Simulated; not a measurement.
# OsCl4: exchange against the Hubbard U, a fit and a prediction

How does one exchange coupling of OsCl4 follow the Hubbard U? One row of the series is withheld as a test of the fit.

Method: PBEsol with U = 1.2 eV on Os d; plane-wave spin-polarised DFT, collinear, default PAW files, exchange couplings from one run's states.

### 1. Starting point

The structure is orthorhombic, space group Cmmm (No. 65). Conventional cell: a = 7.929 Å, b = 8.326 Å, c = 3.560 Å, α = 90.00°, β = 90.00°, γ = 90.00°. Nearest to Os lie 6 Cl at 2.26 to 2.38 Å. Cl has 2 Os at 2.38 Å nearest. Nearest to Cl lie 1 Os at 2.26 Å. Farther neighbours and most contacts between anions are not listed.

### 2. The reference run

Input file input.yaml:

```yaml
crystal:
  lattice:
    - [7.929, -8.326, 0.0]
    - [7.929, 0.0, 0.0]
    - [0.0, 0.0, 3.56]
  atoms:
    - { symbol: Os, position: [0.0, 0.0, 0.0], spin: 1.0 }
    - { symbol: Os, position: [0.5, 0.0, 0.0], spin: -1.0 }
    - { symbol: Cl, position: [0.3106, 0.1894, 0.5] }
    - { symbol: Cl, position: [0.8106, 0.1894, 0.5] }
    - { symbol: Cl, position: [0.6894, 0.8106, 0.5] }
    - { symbol: Cl, position: [0.1894, 0.8106, 0.5] }
    - { symbol: Cl, position: [0.0, 0.2852, 0.0] }
    - { symbol: Cl, position: [0.5, 0.2852, 0.0] }
    - { symbol: Cl, position: [0.0, 0.7148, 0.0] }
    - { symbol: Cl, position: [0.5, 0.7148, 0.0] }
magnetization:
  spin_polarized: true
kpoints:
  mp_grid: { grid: [3, 6, 8] }
  band_path:
    path:
      - [0.0, 0.0, 0.0]
      - [0.0, 0.0, 0.5]
      - [0.5, 0.5, 0.5]
      - [0.5, 0.5, 0.0]
      - [0.0, 0.0, 0.0]
      - [-0.5, 0.0, 0.0]
      - [-0.5, 0.0, 0.5]
    npoints: 11
hamiltonian:
  xc: pbesol
  hubbard:
    sites: [{ species: Os, l: d, u_eff: 1.2, starting_ns: occupation_matrices }]
    projectors: ortho-atomic
scf:
  occupations: { method: fermi_dirac, width: 0.05 }
  lower_state_search: "off"
output:
  write_bands: true
  eigenstates:
    nscf_kmesh: { grid: [3, 6, 8] }
    top_band: c88
    exchange_couplings: { magnetic: [{ species: Os }] }
checkpoint:
  read: ground.run
```

Started as:

```console
$ dft run input.yaml --threads 4 --pin off --max-ram 8192MiB --backend cpu --events-out ev --progress --plain --runs-dir out
```

Numbers of over 12 decimals in the logs are rounded to 6 here.

Log:

```text
[...]
k-point 0 ↑: bands = [... 40 lower, 3.7945, 3.8491, 4.4790, 4.7768, 5.8514, 6.0158, 7.2913, 7.3303, ... 8 higher]
  k-point 1 ↑: bands = [... 40 lower, 3.6922, 4.0406, 4.4474, 4.6313, 5.7565, 5.9199, 7.0421, 7.4107, ... 8 higher]
  k-point 2 ↑: bands = [... 40 lower, 4.0408, 4.3787, 4.4019, 4.4529, 5.6497, 5.7210, 6.8423, 7.2697, ... 8 higher]
  k-point 39 ↓: bands = [... 40 lower, 3.4904, 4.0202, 4.3183, 4.3811, 5.4982, 5.6483, 7.3107, 7.7661, ... 8 higher]
Occupation matrices written to <dir>
[key lines of the parts left out:]
SCF converged after 12 iterations
Magnetization: 0.0000 μB (44.0000 up, 44.0000 down)
Free energy (F): -30990.468545 eV
Fermi energy:    5.078004 eV
```

Elapsed: 6.1 min, on 4 threads of Arm Neoverse V2, shared host; peak memory 2.8 GiB; 24 min of CPU time.

The state is antiferromagnetic, the couplings are taken by the formula for constrained moments, and E = −Σ J_ij e_i·e_j over ordered pairs of unit vectors. The series follows the Os–Os pairs at 3.56 Å that are the strongest in this run. The other runs read the same saved state with another U_eff and converge it again.

### 3. The series

| U (eV) | J (meV) | mean-field temperature (K) | largest moment (μB) | cheapest rotation on the mesh | gap |
| --- | --- | --- | --- | --- | --- |
| 0 | -4.061 | 62.3 | 0.94 | negative | open |
| 0.6 | -2.706 | 40.0 | 0.97 | negative | open |
| 1.05 | ? | ? | ? | ? | ? |
| 1.2 | -1.814 | 31.5 | 0.99 | negative | open |
| 1.5 | -1.486 | 29.7 | 1.00 | negative | open |

The cheapest rotation is the lowest energy of a small turn of the moments; a negative one marks a state that is not the lowest by its couplings. Wanted: J at U = 1.05 eV.

### 4. The fit

As a first guess: antiferromagnetic exchange by virtual hops, direct or through an anion, goes as t²/(U + Δ) in its simplest form, with a hopping t and an offset Δ that U does not change. Then 1/|J| is a straight line in U: 1/|J| = a + b U.

| x = U | y = 1/\|J\| | x − x̄ | y − ȳ | fit |
| --- | --- | --- | --- | --- |
| 0 | 0.2462 | -0.825 | -0.214 | 0.2272 |
| 0.6 | 0.3695 | -0.225 | -0.0905 | 0.3965 |
| 1.2 | 0.5513 | 0.375 | 0.0913 | 0.5658 |
| 1.5 | 0.6729 | 0.675 | 0.213 | 0.6505 |

With x̄ = 0.825 and ȳ = 0.4600, least squares gives b = Σ(x − x̄)(y − ȳ)/Σ(x − x̄)² = 0.2822 and a = ȳ − b x̄ = 0.2272. At x = 1.05 the line gives y = 0.5235, so J = -1.91 meV.

### 5. Outcome

```yaml
j_predicted_by_the_fit: -1.91 meV
j_of_the_withheld_run: -2.00 meV
mean_field_temperature_of_the_withheld_run: 32.5 K
largest_moment_of_the_withheld_run: 0.984 μB
its_cheapest_rotation_and_gap: negative, open
```

The fit predicts -1.91 meV, and the withheld run gave -2.00 meV: a miss of 4.7 %. The line holds the rows used within 9 % of J, so the simple law is only rough over this range. No offset Δ is read from this fit. In 5 of the 5 runs the program gave no Tyablikov temperature (state not lowest). In every row the state is not the lowest by its own couplings, so another order may lie lower. Where the cheapest rotation is negative the state is not the lowest by its own couplings, or nearly so, and the mean-field temperature can be that of another order; the fit is made on J alone.

What this leaves open: Temperatures are mean-field values for classical spins, which lie above the model's own transition. Against total energies, these couplings put the other orders at 1.5 meV («antiferro q=(1/2,1/2,1/2) +−», self-consistent 2.4), 6.4 meV («antiferro q=(0,1/2,0) +−», self-consistent 6.5) and 15 meV («ferro +», self-consistent 17) a magnetic atom above «antiferro q=(1/2,1/2,0) +−» (free energies at a smearing of 0.05 eV; pairs out to 11.0 Å, the last 1 Å of which moves the sums by up to 0.064 meV; q in fractions of the reciprocal vectors of the smallest cell). The cell is a database entry; whether it is the phase that this substance takes at low temperature was not checked, so the results belong to this structure alone. The self-consistent state leaves out spin–orbit coupling, though moments sit on 4d or 5d atoms. The program's own search for lower states was off in the run that this rests on.

[Logs and program files are shortened in this print: banners, set-up blocks, solver, clock and traceback lines can be left out without a mark of their own.]

[Logs are printed without paths, hosts, clocks, repeated set-up lines and the standing remarks that a program may print on its own settings, such as how far it seeks lower states.]

[Hosts, paths, dates, database ids (printed as entryN), source tags and the programs' standing remarks are cut or masked in the printed files.]

[Where a cell is said to come from a database of computed structures, the database is the Materials Project.]
